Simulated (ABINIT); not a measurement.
# Ta (Im-3m): electron-phonon coupling, part 2 of 5

Aim: phonons of metallic Ta (Im-3m) and how strongly they couple to the electrons.

ABINIT 10.8.3; DFT LDA, scalar-relativistic, plane waves, PseudoDojo norm-conserving pseudopotentials.

So far. Step 3 (Relaxing the cell and atoms): The volume changes by -5.3 % in this run and stands -5.3 % from the first cell. Step 4 (Ground state): The cell stands at -0.59 GPa: the relaxation ran with a smoothed and higher cutoff, and the difference is a stress of the finite basis. The relaxed cell has a = 3.243 Å (conventional setting).

### Step 5. Zone-centre response

At q = 0 one unit cell holds all displacements. The response is solved for single atoms along the cell's directions, and symmetry skips those that follow from others. The crystal is treated as a metal, which screens a static field, so no field response is asked.

The input, dfpt_gamma.abi:

```

# common to the responses
getwfk_filepath "gso_WFK"
kptopt 2
nqpt 1
qpt 0.0 0.0 0.0
asr 0
chneut 0

# displacements
rfphon 1
rfatpol 1 1
rfdir 1 1 1
tolvrs 1.0d-10
prtwf 0
prtpot 1

# basis, mesh and filling
ecut 25.0
ngkpt 12 12 12
nshiftk 1
shiftk 0.0 0.0 0.0
istwfk *1
occopt 7
tsmear 0.01
nband 12
nstep 100
diemac 1000000.0
prtebands 0
prtgsr 0

# cell and atoms
acell 3*1.0 Angstrom
rprim 
    -1.621580444 1.621580444 1.621580444
    1.621580444 -1.621580444 1.621580444
    1.621580444 1.621580444 -1.621580444
ntypat 1
znucl 73
natom 1
typat 1
xred 
    0.0 0.0 0.0
pp_dirpath "./pseudo"
pseudos "Ta.upf"
```

Run with:

```bash
$ OMP_NUM_THREADS=1 mpirun -n 4 abinit dfpt_gamma.abi > dfpt_gamma.log
```

Numbers of over 12 decimals in the logs are rounded to 6 here.

dfpt_gamma.abo, the main output file:

```text
[banners, grids, parts of the stress and lines that vanish by symmetry left out]
- input  file    -> dfpt_gamma.abi
- output file    -> dfpt_gamma.abo
- root for input  files -> dfpt_gammai
- root for output files -> dfpt_gammao

 Symmetries : space group Im -3 m (#229); Bravais cI (body-center cubic)
================================================================================
 Values of the parameters that define the memory need of the present run (RF).
     intxc =       0      iscf =       7    lmnmax =       8     lnmax =       8
     mgfft =      24  mpssoang =       4    mqgrid =    3001     natom =       1
  nloc_mem =       1    nspden =       1   nspinor =       1    nsppol =       1
      nsym =      48    n1xccc =    2501    ntypat =       1    occopt =       7
   xclevel =       1
-    mband =          12        mffmem =           1         mkmem =         217
-   mkqmem =         217        mk1mem =         217           mpw =         712
      nfft =       13824          nkpt =         868
- my_mband =          12
================================================================================
================================================================================

--------------------------------------------------------------------------------
------------- Echo of variables that govern the present computation ------------
--------------------------------------------------------------------------------
-
- outvars: echo of selected default values
-   iomode0 =  0 , fftalg0 =312 , wfoptalg0 =  0
-
- outvars: echo of global parameters not present in the input file
-  max_nthreads =    1
-
 -outvars: echo values of preprocessed input variables --------
            acell      1.8897261259E+00  1.8897261259E+00  1.8897261259E+00 Bohr
              amu      1.80947900E+02
              asr           0
           chneut           0
             ecut      2.50000000E+01 Hartree
-          fftalg         312
           istwfk        1    0    0    0    0    0    1    0    0    0
                         0    0    0    0    0    0    0    0    0    0
                         0    0    0    0    0    0    0    0    0    0
                         0    0    0    0    0    0    0    0    0    0
                         0    0    0    0    0    0    0    0    0    0
                       outvar_i_n : Printing only first  50 k-points.
              ixc       -1012
              kpt      0.00000000E+00  0.00000000E+00  0.00000000E+00
                       8.33333333E-02  0.00000000E+00  0.00000000E+00
                       1.66666667E-01  0.00000000E+00  0.00000000E+00
                       2.50000000E-01  0.00000000E+00  0.00000000E+00
                       [...]
                       outvar_i_n : Printing only first  50 k-points.
           kptopt           2
         kptrlatt       12    0    0      0   12    0      0    0   12
          kptrlen      6.36911718E+01
P           mkmem         217
P          mkqmem         217
P          mk1mem         217
            natom           1
            nband          12
           nbdbuf           2
            ngfft          24      24      24
             nkpt         868
             nqpt           1
            nstep         100
             nsym          48
           ntypat           1
              occ      2.000000  2.000000  2.000000  2.000000  2.000000  2.000000
                       1.000000  0.000000  0.000000  0.000000  0.000000  0.000000
                       2.000000  2.000000  2.000000  2.000000  2.000000  2.000000
                       1.000000  0.000000  0.000000  0.000000  0.000000  0.000000
                       [...]
                       prtocc : prtvol=0, do not print more k-points.
           occopt           7
        optdriver           1
        prtebands           0
           prtgsr           0
           prtpot           1
            prtwf           0
           rfphon           1
            rprim     -1.6215804440E+00  1.6215804440E+00  1.6215804440E+00
                       1.6215804440E+00 -1.6215804440E+00  1.6215804440E+00
                       1.6215804440E+00  1.6215804440E+00 -1.6215804440E+00
          spgroup         229
           symrel      1  0  0   0  1  0   0  0  1      -1  0  0   0 -1  0   0  0 -1
                      -1 -1 -1   0  0  1   0  1  0       1  1  1   0  0 -1   0 -1  0
                       0  1  0   1  0  0  -1 -1 -1       0 -1  0  -1  0  0   1  1  1
                       0  0  1  -1 -1 -1   1  0  0       0  0 -1   1  1  1  -1  0  0
                       [...]
           tolvrs      1.00000000E-10
            typat      1
              wtk        0.00058    0.00116    0.00116    0.00116    0.00116    0.00116
                         0.00058    0.00116    0.00116    0.00116    0.00116    0.00116
                         0.00116    0.00116    0.00116    0.00116    0.00116    0.00116
                         0.00116    0.00116    0.00116    0.00116    0.00116    0.00116
                       [...]
                       outvars : Printing only first  50 k-points.
            znucl       73.00000

================================================================================

 chkinp: Checking input parameters for consistency.

================================================================================
== DATASET  1 ==================================================================
-   mpi_nproc: 4, omp_nthreads: 1 (-1 if OMP is not activated)

--- !DatasetInfo
iteration_state: {dtset: 1, }
dimensions: {natom: 1, nkpt: 868, mband: 12, nsppol: 1, nspinor: 1, nspden: 1, mpw: 712, }
cutoff_energies: {ecut:  25.0, pawecutdg:  -1.0, }
electrons: {nelect:   1.30000000E+01, charge:   0.00000000E+00, occopt:   7.00000000E+00, tsmear:   1.00000000E-02, }
meta: {optdriver: 1, rfphon: 1, }
...

 mkfilename: getwfk from: gso_WFK

 Real(R)+Recip(G) space primitive vectors, cartesian coordinates (Bohr,Bohr^-1):
 R(1)= -3.0643429  3.0643429  3.0643429  G(1)=  0.0000000  0.1631671  0.1631671
 R(2)=  3.0643429 -3.0643429  3.0643429  G(2)=  0.1631671  0.0000000  0.1631671
 R(3)=  3.0643429  3.0643429 -3.0643429  G(3)=  0.1631671  0.1631671  0.0000000
 Unit cell volume ucvol=  1.1509914E+02 bohr^3
 Angles (23,13,12)=  1.09471221E+02  1.09471221E+02  1.09471221E+02 degrees
 setup1 : take into account q-point for computing boxcut.

 getcut: wavevector=  0.0000  0.0000  0.0000  ngfft=  24  24  24
         ecut(hartree)=     25.000   => boxcut(ratio)=   2.00899

--- Pseudopotential description ------------------------------------------------
- pspini: atom type   1  psp file is ./pseudo/Ta.upf

   2.81487208E+02                                ecore*ucvol(ha*bohr**3)
--------------------------------------------------------------------------------

 ==>  initialize data related to q vector <==

 The list of irreducible perturbations for this q vector is:
    1)    idir= 1    ipert=   1

================================================================================

 The perturbation idir=   2  ipert=   1 is
 symmetric of a previously calculated perturbation.
 So, its SCF calculation is not needed.

 The perturbation idir=   3  ipert=   1 is
 symmetric of a previously calculated perturbation.
 So, its SCF calculation is not needed.

--------------------------------------------------------------------------------
 Perturbation wavevector (in red.coord.)   0.000000  0.000000  0.000000
 Perturbation : displacement of atom   1   along direction   1
 Found     6 symmetries that leave the perturbation invariant.
 symkpt : the number of k-points, thanks to the symmetries,
 is reduced to   189 .

--------------------------------------------------------------------------------

--------------------------------------------------------------------------------

 dfpt_looppert : total number of electrons, from k and k+q
  fully or partially occupied states are    1.300000E+01 and    1.300000E+01.
 Initialisation of the first-order wave-functions :
  ireadwf=   0

--- !BeginCycle
iteration_state: {dtset: 1, }
solver: {iscf: 7, nstep: 100, nline: 4, wfoptalg: 0, }
tolerances: {tolvrs: 1.00E-10, }
...

     iter   2DEtotal(Ha)        deltaE(Ha) residm    vres2
-ETOT  1  0.166311     -1.161E+03 2.100E+00 9.261E+01
 ETOT  2  6.53632916802849E-03 -1.598E-01 7.419E-02 3.016E+00
 ETOT  3  3.53050939699528E-03 -3.006E-03 6.936E-05 6.199E-02
 ETOT  4  3.47851341186356E-03 -5.200E-05 2.126E-06 6.722E-05
 ETOT  5  3.47845768121147E-03 -5.573E-08 1.104E-08 2.607E-07
 ETOT  6  3.47845752159515E-03 -1.596E-10 2.815E-10 4.804E-10
 ETOT  7  3.47845752659737E-03  5.002E-12 2.037E-12 3.426E-12

 At SCF step    7       vres2   =  3.43E-12 < tolvrs=  1.00E-10 =>converged.
================================================================================

 ----iterations are completed or convergence reached----

 Mean square residual over all n,k,spin=   44.006E-16; max=  20.368E-13

 Thirteen components of 2nd-order total energy (hartree) are
 1,2,3: 0th-order hamiltonian combined with 1st-order wavefunctions
     kin0=   6.55511313E+02 eigvalue=   5.31276711E+01  local=  -4.08878644E+02
 4,5,6: 1st-order hamiltonian combined with 1st and 0th-order wfs
 loc psp =  -1.56820299E+03  Hartree=   3.31030216E+02     xc=  -6.44145269E+01
 note that "loc psp" includes a xc core correction that could be resolved
 7,8,9: eventually, occupation + non-local contributions
    edocc=   2.42824499E+02     enl0=   3.51800571E+02   enl1=  -7.53799206E+02
 1-9 gives the relaxation energy (to be shifted if some occ is /=2.0)
   erelax=  -1.16100110E+03
 10,11,12 Non-relaxation  contributions : frozen-wavefunctions and Ewald
 fr.local=   7.51778295E+02 fr.nonlo=   3.76898758E+02  Ewald=   0.00000000E+00
 13,14 Frozen wf xc core corrections (1) and (2)
 frxc 1  =  -1.23886809E+02  frxc 2 =   1.56214333E+02
 Resulting in :
 2DEtotal=    0.3478457527E-02 Ha. Also 2DEtotal=    0.946536512965E-01 eV
    (2DErelax=   -1.1610010987E+03 Ha. 2DEnonrelax=    1.1610045771E+03 Ha)
    (  non-var. 2DEtotal :    3.4778116221E-03 Ha)

================================================================================

 ---- first-order wavefunction calculations are completed ----

 ==> Compute Derivative Database <==

  2nd-order matrix (non-cartesian coordinates, masses not included,
   asr not included )
     j1       j2             matrix element
  dir pert dir pert     real part     imaginary part

   1    1   1    1         0.0034778111         0.0000000000
   1    1   2    1        -0.0011592704         0.0000000000
   1    1   3    1        -0.0011592704         0.0000000000
   1    1   2    3         0.0000000000         0.0000000000
   1    1   3    3         0.0000000000         0.0000000000

   2    1   1    1        -0.0011592704         0.0000000000
   2    1   2    1         0.0034778111         0.0000000000
   2    1   3    1        -0.0011592704         0.0000000000
   2    1   1    3         0.0000000000         0.0000000000
   2    1   3    3         0.0000000000         0.0000000000

   3    1   1    1        -0.0011592704         0.0000000000
   3    1   2    1        -0.0011592704         0.0000000000
   3    1   3    1         0.0034778111         0.0000000000
   3    1   1    3         0.0000000000         0.0000000000
   3    1   2    3         0.0000000000         0.0000000000

   1    3   2    1         0.0000000000         0.0000000000
   1    3   3    1         0.0000000000         0.0000000000

   2    3   1    1         0.0000000000         0.0000000000
   2    3   3    1         0.0000000000         0.0000000000

   3    3   1    1         0.0000000000         0.0000000000
   3    3   2    1         0.0000000000         0.0000000000

  Dynamical matrix, in cartesian coordinates,
   if specified in the inputs, asr has been imposed
     j1       j2             matrix element
  dir pert dir pert     real part    imaginary part

   1    1   1    1         0.0001234554         0.0000000000
   1    1   2    1         0.0000000000         0.0000000000
   1    1   3    1        -0.0000000000         0.0000000000

   2    1   1    1         0.0000000000         0.0000000000
   2    1   2    1         0.0001234554         0.0000000000
   2    1   3    1         0.0000000000         0.0000000000

   3    1   1    1         0.0000000000         0.0000000000
   3    1   2    1         0.0000000000         0.0000000000
   3    1   3    1         0.0001234554         0.0000000000

  Phonon wavevector (reduced coordinates) :  0.00000  0.00000  0.00000
 Phonon energies in Hartree :
   1.934631E-05  1.934631E-05  1.934631E-05
 Phonon frequencies in cm-1    :
-  4.246025E+00  4.246025E+00  4.246025E+00

== END DATASET(S) ==============================================================
================================================================================

 -outvars: echo values of variables after computation
            acell      1.8897261259E+00  1.8897261259E+00  1.8897261259E+00 Bohr
           etotal      3.4784575266E-03
            fcart      0.0000000000E+00  0.0000000000E+00  0.0000000000E+00
           strten      0.0000000000E+00  0.0000000000E+00  0.0000000000E+00
================================================================================
```

It took 12 s on 4 MPI ranks of Intel Xeon Platinum 8375C at 2.90GHz (Ice Lake), shared host.

With one atom there are acoustic modes alone, which should vanish; they come out at 4.25 cm⁻¹ in size, the error that the sum rule removes later.

### Step 6. Phonons on a q mesh

Linear response treats each wavevector of the 4×4×4 mesh in the unit cell; the first-order potentials are kept for the electron-phonon matrix elements.

The input, dfpt_q.abi:

```
ndtset 7

# wavevectors
qpt1 0.25 0.0 0.0
qpt2 0.5 0.0 0.0
qpt3 0.25 0.25 0.0
qpt4 0.25 0.25 0.25
qpt5 -0.25 0.25 0.25
qpt6 0.5 0.5 0.25
qpt7 0.5 0.5 0.5

# displacements
getwfk_filepath "gso_WFK"
getwfq_filepath "gso_WFK"
kptopt 3
nqpt 1
rfphon 1
rfatpol 1 1
rfdir 1 1 1
tolvrs 1.0d-10
prtwf 0
prtpot 1

# basis, mesh and filling
ecut 25.0
ngkpt 12 12 12
nshiftk 1
shiftk 0.0 0.0 0.0
istwfk *1
occopt 7
tsmear 0.01
nband 12
nstep 100
diemac 1000000.0
prtebands 0
prtgsr 0

# cell and atoms
acell 3*1.0 Angstrom
rprim 
    -1.621580444 1.621580444 1.621580444
    1.621580444 -1.621580444 1.621580444
    1.621580444 1.621580444 -1.621580444
ntypat 1
znucl 73
natom 1
typat 1
xred 
    0.0 0.0 0.0
pp_dirpath "./pseudo"
pseudos "Ta.upf"
```

Run with:

```bash
$ OMP_NUM_THREADS=1 mpirun -n 4 abinit dfpt_q.abi > dfpt_q.log
```

dfpt_q.abo, the main output file:

```text
[banners, grids, parts of the stress and lines that vanish by symmetry left out]
- input  file    -> dfpt_q.abi
- output file    -> dfpt_q.abo
- root for input  files -> dfpt_qi
[...]
DATASET    1 : space group Im -3 m (#229); Bravais cI (body-center cubic)
[...]
nfft =       13824          nkpt =        1728
[...]
DATASET    2 : space group Im -3 m (#229); Bravais cI (body-center cubic)
[...]
nfft =       13824          nkpt =        1728
[...]
DATASET    3 : space group Im -3 m (#229); Bravais cI (body-center cubic)
[...]
nfft =       13824          nkpt =        1728
[...]
DATASET    4 : space group Im -3 m (#229); Bravais cI (body-center cubic)
[...]
nfft =       13824          nkpt =        1728
[...]
DATASET    5 : space group Im -3 m (#229); Bravais cI (body-center cubic)
[...]
nfft =       13824          nkpt =        1728
[...]
DATASET    6 : space group Im -3 m (#229); Bravais cI (body-center cubic)
[...]
nfft =       13824          nkpt =        1728
[...]
DATASET    7 : space group Im -3 m (#229); Bravais cI (body-center cubic)
[...]
nfft =       13824          nkpt =        1728
[...]
== DATASET  1 ==================================================================
[...]
cutoff_energies: {ecut:  25.0, pawecutdg:  -1.0, }
[...]
Perturbation : displacement of atom   1   along direction   1
[...]
-ETOT  1   50.526578470382     -1.444E+03 2.606E+00 5.594E+05
 ETOT  2   255.05213306635      2.045E+02 2.424E-01 2.881E+06
 ETOT  3   2.323327     -2.527E+02 1.449E-01 1.858E+03
 ETOT  4   2.133889     -1.894E-01 2.941E-04 4.240E-01
 ETOT  5   2.133811     -7.728E-05 1.256E-05 1.568E-02
[...]
At SCF step   10       vres2   =  1.54E-11 < tolvrs=  1.00E-10 =>converged.
[...]
Perturbation : displacement of atom   1   along direction   2
[...]
-ETOT  1   1.117163     -1.173E+03 2.811E+00 7.659E+01
[...]
At SCF step   11       vres2   =  2.37E-13 < tolvrs=  1.00E-10 =>converged.
[...]
Phonon wavevector (reduced coordinates) :  0.25000  0.00000  0.00000
 Phonon energies in Hartree :
[...]
Phonon frequencies in cm-1    :
-  6.819800E+01  7.451684E+01  1.175183E+02
[...]
== DATASET  2 ==================================================================
[...]
cutoff_energies: {ecut:  25.0, pawecutdg:  -1.0, }
[...]
- 73.00000  13.00000  180309                  znucl, zion, pspdat
[...]
Perturbation : displacement of atom   1   along direction   1
[...]
-ETOT  1   6.681629     -1.328E+03 2.691E+00 1.298E+03
[...]
ETOT  7   5.953160     -1.791E-09 3.032E-11 4.598E-07
 ETOT  8   5.953160     -2.808E-10 1.147E-12 7.782E-12
 At SCF step    8       vres2   =  7.78E-12 < tolvrs=  1.00E-10 =>converged.
[...]
Phonon wavevector (reduced coordinates) :  0.50000  0.50000  0.50000
 Phonon energies in Hartree :
[...]
Phonon frequencies in cm-1    :
-  1.756723E+02  1.756723E+02  1.756723E+02
[...]
fcart7     0.0000000000E+00  0.0000000000E+00  0.0000000000E+00
       
================================================================================
```

The job ended after 15 min (4 MPI ranks).

Numbers from this step:

* lowest mode on the q mesh (acoustic ones at the zone centre apart): 68.2 cm⁻¹

Frequencies (cm⁻¹) before the sum rule at the irreducible wavevectors but Γ, which is solved apart; negative means imaginary. Frequencies by wavevector:

| q (fractions) | star | mode 1 | mode 2 | mode 3 |
| --- | --- | --- | --- | --- |
| 0.25 0 0 | 12 | 68.2 | 74.52 | 117.5 |
| 0.5 0 0 | 6 | 101.7 | 144.9 | 154.2 |
| 0.25 0.25 0 | 24 | 99.92 | 109.3 | 159.6 |
| 0.25 0.25 0.25 | 2 | 134.6 | 134.6 | 134.6 |
| -0.25 0.25 0.25 | 6 | 104.1 | 104.1 | 152.5 |
| 0.5 0.5 0.25 | 12 | 120.4 | 155.4 | 159 |
| 0.5 0.5 0.5 | 1 | 175.7 | 175.7 | 175.7 |

[end of part 2 of 5]

[Host names and launcher messages were left out of these logs when they were recorded.]

[Logs are printed without paths, hosts, clocks, repeated set-up lines and the standing remarks that a program may print on its own settings, such as how far it seeks lower states.]

[Hosts, paths, dates, database ids (printed as entryN), source tags and the programs' standing remarks are cut or masked in the printed files.]
